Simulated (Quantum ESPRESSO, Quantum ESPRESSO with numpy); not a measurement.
Entries from a set of simulations; values are calculated unless marked as measured.

```cif
data_cubiseo
_symmetry_space_group_name_H-M 'P4/nmm:1'
_symmetry_Int_Tables_number 129
_cell_length_a 3.9497
_cell_length_b 3.9497
_cell_length_c 9.0675
_cell_angle_alpha 90.000
_cell_angle_beta 90.000
_cell_angle_gamma 90.000
_cell_volume 141.46
loop_
_atom_site_label
_atom_site_type_symbol
_atom_site_symmetry_multiplicity
_atom_site_Wyckoff_symbol
_atom_site_fract_x
_atom_site_fract_y
_atom_site_fract_z
_atom_site_occupancy
Cu1 Cu 2 b 0.00000 0.00000 0.50000 1
Bi1 Bi 2 c 0.00000 0.50000 0.86018 1
Se1 Se 2 c 0.50000 0.00000 0.67282 1
O1 O 2 a 0.50000 0.50000 0.00000 1
_calc_subject 'Band extrema and thermoelectric coefficients of CuBiSeO'
_calc_method 'DFT LDA, scalar-relativistic, plane waves, PseudoDojo norm-conserving pseudopotentials'
_calc_program 'Quantum ESPRESSO 7.5 and Quantum ESPRESSO with numpy post-processing'
_calc_settings_of_one_run 'cutoff 92 Ry, 10×10×4 k-mesh, Gaussian occupations, smearing width 0.002 Ry, 70 bands'
_calc_cost '6 runs, 33 min in all on 4 MPI ranks of Arm Neoverse V1, shared host (the runs of this entry)'
_calc_notes 'In doubt: a PseudoDojo file used here is known to give poor structures and forces, which bears on pressures, cells, forces and phonons. This run has no spin polarisation, although Cu can carry a moment. Semilocal functionals usually give gaps that are too small, and light masses that are too light along with them. Spin–orbit coupling is left out, which can shift and split bands of the heavier elements.'
_calc_gap '0.117 eV, indirect'
_calc_valence_band_maximum 'k = (0, 0.27, -0.5)'
_calc_conduction_band_minimum 'Z'
_calc_electron_masses_m '0.0703, 0.0703, 0.23'
_calc_hole_masses_m '0.357, 1.16, 3.89'
_calc_hole_valleys '4'
_calc_seebeck_coefficient_at_300_k_p_type_1e19_cm_minus3_x_y_z '360, 360, 347 µV/K'
```

[Launcher and loader lines and one remark on files are left out of these logs.]

[Logs are printed without paths, hosts, clocks, repeated set-up lines and the standing remarks that a program may print on its own settings, such as how far it seeks lower states.]

[Hosts, paths, dates, database ids (printed as entryN), source tags and the programs' standing remarks are cut or masked in the printed files.]
